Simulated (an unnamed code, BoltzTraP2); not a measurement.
# Strain and the band edges of CuI

What does a small strain do to the gap and valleys of CuI? The cell was relaxed beforehand at this level; its volume lies 17.6 % under that of the starting entry.

Method: DFT LDA, scalar-relativistic, plane waves, PAW, in the unnamed code.

## Step 1: The structure

The structure is orthorhombic, space group Cmcm (No. 63). The conventional cell has a = 6.676 Å, b = 6.943 Å, c = 4.254 Å, α = 90.00°, β = 90.00°, γ = 90.00°. Nearest to Cu lie 2 Cu at 2.43 Å and 3 I at 2.54 to 2.56 Å. Nearest to I lie 3 Cu at 2.54 to 2.56 Å. Farther neighbours and most contacts between anions are not listed.

As a file:

```cif
data_structure
_symmetry_space_group_name_H-M 'P 1'
_symmetry_Int_Tables_number 1
_cell_length_a 4.8160
_cell_length_b 4.8160
_cell_length_c 4.2544
_cell_angle_alpha 90.000
_cell_angle_beta 90.000
_cell_angle_gamma 92.243
_cell_volume 98.60
loop_
_atom_site_label
_atom_site_type_symbol
_atom_site_fract_x
_atom_site_fract_y
_atom_site_fract_z
_atom_site_occupancy
Cu1 Cu 0.41492 0.58508 0.75000 1
Cu2 Cu 0.58508 0.41492 0.25000 1
I3 I 0.78388 0.21612 0.75000 1
I4 I 0.21612 0.78388 0.25000 1
```

## Step 2: Tight relaxation

The runs that follow take small differences, which need a base closer to rest than an ordinary relaxation gives.

Contents of input.yaml:

```yaml
crystal:
  lattice:
    - [3.338104249, -3.4714174009, 0.0]
    - [3.338104249, 3.4714174009, 0.0]
    - [0.0, 0.0, 4.2543698302]
  atoms:
    - { symbol: Cu, position: [0.4149238184, 0.5850761816, 0.75] }
    - { symbol: Cu, position: [0.5850761816, 0.4149238184, 0.25] }
    - { symbol: I, position: [0.7838772079, 0.2161227921, 0.75] }
    - { symbol: I, position: [0.2161227921, 0.7838772079, 0.25] }
kpoints:
  mp_grid: { grid: [6, 6, 6] }
hamiltonian:
  xc: lda
scf:
  occupations: { method: fixed }
output:
  forces: true
  stress: true
  eigenvalues: true
relax:
  adjacent_minimum: "off"
  f_tol: 0.001
  max_steps: 60
  cell: { stress_tol: 0.01 }
```

On the command line:

```
$ dft run input.yaml --threads 2 --pin off --max-ram 5120MiB --backend cpu --events-out ev --progress --plain --runs-dir out
```

Numbers of over 12 decimals in the logs are rounded to 6 here.

The program printed:

```text
Engine: dft, x86_64-unknown-linux-gnu
Pseudopotentials: kind: paw
Pseudopotential: Cu, paw, valence charge 19, recommended cutoff 420 eV (normal), Cu.paw
Pseudopotential: I, paw, valence charge 17, recommended cutoff 420 eV (normal), I.paw
Functional definition: SPW92
  exchange = slater_x
  correlation = pw_c
Crystal: 4 atoms, lattice volume = 98.599 Å³
Basis set: ecut = 420 eV, 1919 PW (Γ)
[...]
cell:  # Å, volume = 98.3151 Å³
    - [3.329382, -3.468583, 0.0]
    - [3.329382, 3.468583, 0.0]
    - [0.0, 0.0, 4.256716]
  atoms:
    - { symbol: Cu, position: [0.414818, 0.585182, 0.75] }
    - { symbol: Cu, position: [0.585182, 0.414818, 0.25] }
    - { symbol: I, position: [0.784078, 0.215922, 0.75] }
    - { symbol: I, position: [0.215922, 0.784078, 0.25] }
[key lines of the parts left out:]
SCF converged after 6 iterations
Free energy (F): -27823.263211 eV
Fermi energy:    9.773256 eV
P = ⅓ Tr σ = -0.0007 GPa (-0.007 kbar)
```

Run time: 10 s. Hardware: 2 threads of AMD EPYC 9R45, shared host; peak memory 0.55 GiB.

The steps of the relaxation:

```tsv
step	energy less that of the first step (eV)	largest force component (eV/Å)	pressure (GPa)	volume (Å³)
1	0.0000	0.0012	-0.02	98.60
2	-0.0001	0.0008	0.01	98.43
3	-0.0001	0.0033	0.02	98.32
4	-0.0001	0.0072	-0.04	98.31
5	-0.0001	0.0003	0.00	98.32
6*	0.0000	0.0003	0.00	98.32
```

Relaxation steps marked * repeat the geometry before them on a plane-wave basis chosen anew for their cell, so energy and pressure can jump there. Relaxation step 4 was tried and not accepted.

Forces are held to the 8 operations that the run works with; a distortion that breaks them can't arise in this run.

```tsv
conventional cell, symmetrised	before	after	change
a (Å)	6.676	6.659	-0.3 %
b (Å)	6.943	6.937	-0.1 %
c (Å)	4.254	4.257	+0.1 %
volume (Å³/atom)	24.65	24.58	-0.3 %
```

Final coordinates:

```cif
data_structure
_symmetry_space_group_name_H-M 'P 1'
_symmetry_Int_Tables_number 1
_cell_length_a 4.8079
_cell_length_b 4.8079
_cell_length_c 4.2567
_cell_angle_alpha 90.000
_cell_angle_beta 90.000
_cell_angle_gamma 92.346
_cell_volume 98.32
loop_
_atom_site_label
_atom_site_type_symbol
_atom_site_fract_x
_atom_site_fract_y
_atom_site_fract_z
_atom_site_occupancy
Cu1 Cu 0.41482 0.58518 0.75000 1
Cu2 Cu 0.58518 0.41482 0.25000 1
I3 I 0.78408 0.21592 0.75000 1
I4 I 0.21592 0.78408 0.25000 1
```

Numbers from this step:

```
free energy                         : -27823.2632 eV
pressure                            : -6.98e-4 GPa
energy per atom                     : -6955.8158 eV
volume per atom                     : 24.58 Å³
VBM k                               : 0, 0, 0
CBM k                               : 0, 0, 0
gap on the ground-state mesh        : 0.8172 eV
direct gap on the ground-state mesh : 0.8172 eV
```

## Step 3: Curvature at the band edges

Central differences along 13 directions give the curvature at each extremum. Two step lengths are used, which the caption names.

Contents of input.yaml:

```yaml
crystal:
  lattice:
    - [3.3293817427, -3.4685827748, 0.0]
    - [3.3293817427, 3.4685827748, 0.0]
    - [0.0, 0.0, 4.2567156956]
  atoms:
    - { symbol: Cu, position: [0.414817983, 0.585182017, 0.75] }
    - { symbol: Cu, position: [0.585182017, 0.414817983, 0.25] }
    - { symbol: I, position: [0.7840777713, 0.2159222287, 0.75] }
    - { symbol: I, position: [0.2159222287, 0.7840777713, 0.25] }
kpoints:
  mp_grid: { grid: [6, 6, 6] }
hamiltonian:
  xc: lda
scf:
  occupations: { method: gaussian, width: 0.01 }
  n_extra_bands: 10
output:
  eigenvalues: true
  eigenstates:
    kpoints:
      - [0.0, 0.0, 0.0]
      - [0.0042391, 0.0042391, 0.0]
      - [-0.004416337, 0.004416337, 0.0]
      - [0.0, 0.0, 0.005419819]
      - [-0.000125325, 0.006120318, 0.0]
      - [0.006120318, -0.000125325, 0.0]
      - [0.002997497, 0.002997497, 0.003832391]
      - [0.002997497, 0.002997497, -0.003832391]
      [... 204 more points cut here ...]
checkpoint:
  read: start.run
  write: ck
  compress: false
  write_wavefunctions: false
  write_every: 100000
```

The program printed:

```text
[...]
Crystal: 4 atoms, lattice volume = 98.315 Å³
Basis set: ecut = 420 eV, 1911 PW (Γ)
Bands: 46, of which v1, the nominal top of the filled ones, is band 36 counted from 1 (35 counted from 0)
Symmetry: 8 space group operations
[...]
k-points: 52 of 216
[...]
--- Band table (eV; the first three rows and the last of 52) ---
  k-point 0: bands = [... 32 lower, 8.0142, 8.0536, 8.5642, 9.7733, 10.5905, 10.9895, 11.7158, 14.3464, ... 6 higher]
  k-point 1: bands = [... 32 lower, 7.9852, 8.1401, 8.5226, 8.9377, 11.2903, 11.3890, 12.4482, 14.7212, ... 6 higher]
  k-point 2: bands = [... 32 lower, 7.9073, 7.9345, 8.0363, 8.0469, 12.1429, 12.5232, 13.5962, 15.0125, ... 6 higher]
  k-point 51: bands = [... 32 lower, 7.6039, 7.6039, 7.8251, 7.8251, 14.0569, 14.0569, 15.0893, 15.0893, ... 6 higher]
[key lines of the parts left out:]
SCF converged after 3 iterations
Free energy (F): -27823.263211 eV
Fermi energy:    10.181874 eV
```

Elapsed: 6.1 s, on 2 threads; peak memory 0.69 GiB.

Numbers from this step:

```
gap                             : 0.8172 eV
least direct gap at the extrema : 0.8172 eV
```

Principal masses from central differences at 0.008 and 0.03 1/Å; none where several bands meet, where no mass tensor could be fitted or where the gap at the point is too small for a parabola. Band extrema:

```tsv
band	point	k1	k2	k3	valleys in the zone	degeneracy	E - E_VBM (eV)	direct gap there (eV)	m1 (m_e)	m2 (m_e)	m3 (m_e)	DOS mass of one valley (m_e)	conductivity mass (m_e)	non-parabolicity (1/eV)
conduction	Γ	0	0	0	1	1	0.8172	0.8172	0.139	0.184	0.84	0.278	0.217	-
conduction	Y	-0.5	-0.5	0	1	1	1.17	1.578	0.138	0.249	1.6	0.38	0.252	-
conduction	(0,-0.5,0.46)	0	-0.5	0.4593	4	1	1.79	3.104	0.283	0.508	1.35	0.579	0.481	-
valence	Γ	0	0	0	1	1	0	0.8172	0.131	0.539	2.61	0.57	0.305	-
```

The refined gap is 0.817 eV, within a few meV of the value on the ground-state mesh. Spin–orbit coupling is left out, and with these heavy atoms it can move the edges and change the masses.

## Step 4: Strained cell: uniform, +0.5 %

Uniform scaling of the cell gives the volume potentials and the stiffness against it.

The cell differs from the one that the last finished run ended in (a 4.808 → 4.832 Å, b 4.808 → 4.832 Å, c 4.257 → 4.278 Å).

Contents of input.yaml:

```yaml
crystal:
  lattice:
    - [3.3460286514, -3.4859256886, 0.0]
    - [3.3460286514, 3.4859256886, 0.0]
    - [0.0, 0.0, 4.277999274]
  atoms:
    - { symbol: Cu, position: [0.414817983, 0.585182017, 0.75] }
    - { symbol: Cu, position: [0.585182017, 0.414817983, 0.25] }
    - { symbol: I, position: [0.7840777713, 0.2159222287, 0.75] }
    - { symbol: I, position: [0.2159222287, 0.7840777713, 0.25] }
kpoints:
  mp_grid: { grid: [6, 6, 6] }
hamiltonian:
  xc: lda
scf:
  occupations: { method: gaussian, width: 0.01 }
  n_extra_bands: 7
output:
  forces: true
  stress: true
  eigenvalues: true
  eigenstates: { kpoints: [[0.0, 0.0, 0.0], [0.5, 0.5, 0.0], [0.0, 0.0, 0.0]] }
  write_potential: true
  volumetric_format: npy
relax:
  adjacent_minimum: "off"
  f_tol: 0.002
  max_steps: 30
```

The program printed:

```text
[...]
--- Relaxed structure (4 steps of the walk, 4 accepted, 0 SCFs on fresh bases) ---
  F+E_penalty+E_count = -27823.26095358 eV   max|allowed force component| = 4.948e-5 eV/Å
  atoms:
    - { symbol: Cu, position: [0.415269, 0.584731, 0.750000] }
    - { symbol: Cu, position: [0.584731, 0.415269, 0.25] }
    - { symbol: I, position: [0.782215, 0.217785, 0.750000] }
    - { symbol: I, position: [0.217785, 0.782215, 0.25] }
[key lines of the parts left out:]
SCF converged after 6 iterations
Free energy (F): -27823.260954 eV
Fermi energy:    9.939230 eV
P = ⅓ Tr σ = -0.4765 GPa (-4.765 kbar)
```

It took 7.1 s on 2 threads; peak memory 0.54 GiB.

The steps of the relaxation:

```tsv
step	energy less that of the first step (eV)	largest force component (eV/Å)
1	0.0000	0.1224
2	-0.0016	0.0254
3	-0.0017	0.0093
4	-0.0017	0.0000
```

Forces are held to the 8 operations that the run works with; a distortion that breaks them can't arise in this run.

The atoms that moved most (Å):

```tsv
atom	dx	dy	dz	length
I4	0.000	-0.013	0.000	0.013
I3	0.000	0.013	0.000	0.013
```

Final coordinates:

```cif
data_structure
_symmetry_space_group_name_H-M 'P 1'
_symmetry_Int_Tables_number 1
_cell_length_a 4.8319
_cell_length_b 4.8319
_cell_length_c 4.2780
_cell_angle_alpha 90.000
_cell_angle_beta 90.000
_cell_angle_gamma 92.346
_cell_volume 99.80
loop_
_atom_site_label
_atom_site_type_symbol
_atom_site_fract_x
_atom_site_fract_y
_atom_site_fract_z
_atom_site_occupancy
Cu1 Cu 0.41527 0.58473 0.75000 1
Cu2 Cu 0.58473 0.41527 0.25000 1
I3 I 0.78222 0.21778 0.75000 1
I4 I 0.21778 0.78222 0.25000 1
```

From the run's Fermi level; bands 1 to 36 are filled. Levels at the listed points:

```tsv
k1	k2	k3	band 34 (eV)	band 35 (eV)	band 36 (eV)	band 37 (eV)	band 38 (eV)	band 39 (eV)
0	0	0	-2.092	-1.576	-0.4176	0.4176	0.8395	1.513
0.5	0.5	0	-1.594	-1.333	-0.8131	0.7888	2.163	3.136
0	0	0	-2.092	-1.576	-0.4176	0.4176	0.8395	1.513
```

The pressure is -0.48 GPa.

## Step 5: Strained cell: uniform, -0.5 %

The opposite sign, so that central differences cancel the even orders.

The cell differs from the one that the last finished run ended in (a 4.832 → 4.784 Å, b 4.832 → 4.784 Å, c 4.278 → 4.235 Å).

input.yaml, as its differences from that of step 4:

```diff
@@ -2,5 +2,5 @@
   lattice:
-    - [3.3460286514, -3.4859256886, 0.0]
-    - [3.3460286514, 3.4859256886, 0.0]
-    - [0.0, 0.0, 4.277999274]
+    - [3.312734834, -3.4512398609, 0.0]
+    - [3.312734834, 3.4512398609, 0.0]
+    - [0.0, 0.0, 4.2354321171]
   atoms:
```

The program printed:

```text
[...]
Crystal: 4 atoms, lattice volume = 96.848 Å³
Basis set: ecut = 420 eV, 1883 PW (Γ)
Bands: 43, of which v1, the nominal top of the filled ones, is band 36 counted from 1 (35 counted from 0)
Symmetry: 8 space group operations
[...]
k-points: 52 of 216
[...]
--- Relaxed structure (5 steps of the walk, 5 accepted, 0 SCFs on fresh bases) ---
  F+E_penalty+E_count = -27823.26081509 eV   max|allowed force component| = 9.660e-4 eV/Å
  atoms:
    - { symbol: Cu, position: [0.414350, 0.585650, 0.750000] }
    - { symbol: Cu, position: [0.585650, 0.414350, 0.25] }
    - { symbol: I, position: [0.785905, 0.214095, 0.750000] }
    - { symbol: I, position: [0.214095, 0.785905, 0.25] }
[key lines of the parts left out:]
SCF converged after 2 iterations
Free energy (F): -27823.260815 eV
Fermi energy:    10.430673 eV
P = ⅓ Tr σ = 0.5297 GPa (5.297 kbar)
```

The job ended after 7.8 s (2 threads; peak memory 0.53 GiB; 15 s of CPU time).

Relaxation path:

```tsv
step	energy less that of the first step (eV)	largest force component (eV/Å)
1	0.0000	0.1289
2	-0.0016	0.0204
3	-0.0017	0.0100
4	-0.0017	0.0010
5	-0.0017	0.0010
```

The run keeps the 8 symmetry operations that it works with, so distortions that break them were not tested.

The atoms that moved most (Å):

```tsv
atom	dx	dy	dz	length
I4	0.000	0.013	0.000	0.013
I3	0.000	-0.013	0.000	0.013
```

The relaxed structure:

```
Cu I
1.0
     3.31273   -3.45124    0.00000
     3.31273    3.45124    0.00000
     0.00000    0.00000    4.23543
Cu I
2 2
Direct
  0.41435 0.58565 0.75000
  0.58565 0.41435 0.25000
  0.78591 0.21409 0.75000
  0.21409 0.78591 0.25000
```

From the run's Fermi level; bands 1 to 36 are filled. Levels at the listed points:

```tsv
k1	k2	k3	band 34 (eV)	band 35 (eV)	band 36 (eV)	band 37 (eV)	band 38 (eV)	band 39 (eV)
0	0	0	-2.169	-1.661	-0.3996	0.3996	0.7773	1.553
0.5	0.5	0	-1.623	-1.403	-0.8205	0.7331	2.263	3.047
0	0	0	-2.169	-1.661	-0.3996	0.3996	0.7773	1.553
```

The pressure is 0.53 GPa.

From the first step to the last the energy fell by 0.002 eV, and the largest move was 0.013 Å (I3 and 1 other atom alike).

## Step 6: Strained cell: along x, +0.5 %

A stretch along x gives the potentials and stresses for that axis.

input.yaml, as its differences from that of step 5:

```diff
@@ -2,5 +2,5 @@
   lattice:
-    - [3.312734834, -3.4512398609, 0.0]
-    - [3.312734834, 3.4512398609, 0.0]
-    - [0.0, 0.0, 4.2354321171]
+    - [3.3460286514, -3.4685827748, 0.0]
+    - [3.3460286514, 3.4685827748, 0.0]
+    - [0.0, 0.0, 4.2567156956]
   atoms:
```

The program printed:

```text
[...]
Crystal: 4 atoms, lattice volume = 98.807 Å³
Basis set: ecut = 420 eV, 1931 PW (Γ)
Bands: 43, of which v1, the nominal top of the filled ones, is band 36 counted from 1 (35 counted from 0)
Symmetry: 8 space group operations
[...]
k-points: 52 of 216
[...]
--- Relaxed structure (3 steps of the walk, 3 accepted, 0 SCFs on fresh bases) ---
  F+E_penalty+E_count = -27823.26303923 eV   max|allowed force component| = 1.883e-3 eV/Å
  atoms:
    - { symbol: Cu, position: [0.414821, 0.585179, 0.750000] }
    - { symbol: Cu, position: [0.585179, 0.414821, 0.250000] }
    - { symbol: I, position: [0.783896, 0.216104, 0.750000] }
    - { symbol: I, position: [0.216104, 0.783896, 0.250000] }
[key lines of the parts left out:]
SCF converged after 2 iterations
Free energy (F): -27823.263039 eV
Fermi energy:    10.109523 eV
P = ⅓ Tr σ = -0.0515 GPa (-0.515 kbar)
```

Elapsed: 5 s, on 2 threads; peak memory 0.54 GiB.

Hardly anything moved in the relaxation; the energy changed by under 0.2 meV an atom.

From the run's Fermi level; bands 1 to 36 are filled. Levels at the listed points:

```tsv
k1	k2	k3	band 34 (eV)	band 35 (eV)	band 36 (eV)	band 37 (eV)	band 38 (eV)	band 39 (eV)
0	0	0	-2.15	-1.608	-0.4117	0.4117	0.8068	1.542
0.5	0.5	0	-1.608	-1.367	-0.8092	0.7736	2.204	3.113
0	0	0	-2.15	-1.608	-0.4117	0.4117	0.8068	1.542
```

## Step 7: Strained cell: along x, -0.5 %

The opposite sign, so that central differences cancel the even orders.

The cell differs from the one that the last finished run ended in (a 4.819 → 4.796 Å, b 4.819 → 4.796 Å, γ 92.1 → 92.6°).

input.yaml, as its differences from that of step 6:

```diff
@@ -2,4 +2,4 @@
   lattice:
-    - [3.3460286514, -3.4685827748, 0.0]
-    - [3.3460286514, 3.4685827748, 0.0]
+    - [3.312734834, -3.4685827748, 0.0]
+    - [3.312734834, 3.4685827748, 0.0]
     - [0.0, 0.0, 4.2567156956]
```

The program printed:

```text
[...]
Crystal: 4 atoms, lattice volume = 97.824 Å³
Basis set: ecut = 420 eV, 1907 PW (Γ)
Bands: 43, of which v1, the nominal top of the filled ones, is band 36 counted from 1 (35 counted from 0)
Symmetry: 8 space group operations
[...]
k-points: 52 of 216
[...]
--- Relaxed structure (3 steps of the walk, 3 accepted, 0 SCFs on fresh bases) ---
  F+E_penalty+E_count = -27823.26305017 eV   max|allowed force component| = 1.808e-3 eV/Å
  atoms:
    - { symbol: Cu, position: [0.414821, 0.585179, 0.75] }
    - { symbol: Cu, position: [0.585179, 0.414821, 0.25] }
    - { symbol: I, position: [0.784257, 0.215743, 0.75] }
    - { symbol: I, position: [0.215743, 0.784257, 0.25] }
[key lines of the parts left out:]
SCF converged after 2 iterations
Free energy (F): -27823.263050 eV
Fermi energy:    10.254998 eV
P = ⅓ Tr σ = 0.0552 GPa (0.552 kbar)
```

Wall time 4.9 s (2 threads); peak memory 0.54 GiB.

Hardly anything moved in the relaxation; the energy changed by under 0.2 meV an atom.

From the run's Fermi level; bands 1 to 36 are filled. Levels at the listed points:

```tsv
k1	k2	k3	band 34 (eV)	band 35 (eV)	band 36 (eV)	band 37 (eV)	band 38 (eV)	band 39 (eV)
0	0	0	-2.107	-1.627	-0.4055	0.4055	0.8094	1.525
0.5	0.5	0	-1.608	-1.369	-0.8241	0.749	2.224	3.07
0	0	0	-2.107	-1.627	-0.4055	0.4055	0.8094	1.525
```

## Step 8: Strained cell: along y, +0.5 %

A stretch along y gives the potentials and stresses for that axis.

The cell differs from the one that the last finished run ended in (a 4.796 → 4.820 Å, b 4.796 → 4.820 Å).

input.yaml, as its differences from that of step 7:

```diff
@@ -2,4 +2,4 @@
   lattice:
-    - [3.312734834, -3.4685827748, 0.0]
-    - [3.312734834, 3.4685827748, 0.0]
+    - [3.3293817427, -3.4859256886, 0.0]
+    - [3.3293817427, 3.4859256886, 0.0]
     - [0.0, 0.0, 4.2567156956]
```

The program printed:

```text
[...]
Crystal: 4 atoms, lattice volume = 98.807 Å³
Basis set: ecut = 420 eV, 1919 PW (Γ)
Bands: 43, of which v1, the nominal top of the filled ones, is band 36 counted from 1 (35 counted from 0)
Symmetry: 8 space group operations
[...]
k-points: 52 of 216
[...]
--- Relaxed structure (5 steps of the walk, 5 accepted, 0 SCFs on fresh bases) ---
  F+E_penalty+E_count = -27823.26273487 eV   max|allowed force component| = 6.688e-5 eV/Å
  atoms:
    - { symbol: Cu, position: [0.415245, 0.584755, 0.750000] }
    - { symbol: Cu, position: [0.584755, 0.415245, 0.250000] }
    - { symbol: I, position: [0.782988, 0.217012, 0.750000] }
    - { symbol: I, position: [0.217012, 0.782988, 0.250000] }
[key lines of the parts left out:]
SCF converged after 2 iterations
Free energy (F): -27823.262735 eV
Fermi energy:    10.095265 eV
P = ⅓ Tr σ = -0.1373 GPa (-1.373 kbar)
```

Elapsed: 8.1 s, on 2 threads; peak memory 0.54 GiB.

From the run's Fermi level; bands 1 to 36 are filled. Levels at the listed points:

```tsv
k1	k2	k3	band 34 (eV)	band 35 (eV)	band 36 (eV)	band 37 (eV)	band 38 (eV)	band 39 (eV)
0	0	0	-2.091	-1.611	-0.406	0.406	0.8074	1.547
0.5	0.5	0	-1.59	-1.351	-0.814	0.7838	2.229	3.124
0	0	0	-2.091	-1.611	-0.406	0.406	0.8074	1.547
```

(Part 1 of 2 ends here.)

[Launcher and loader lines and one remark on files are left out of these logs.]

[Logs are printed without paths, hosts, clocks, repeated set-up lines and the standing remarks that a program may print on its own settings, such as how far it seeks lower states.]

[Hosts, paths, dates, database ids (printed as entryN), source tags and the programs' standing remarks are cut or masked in the printed files.]
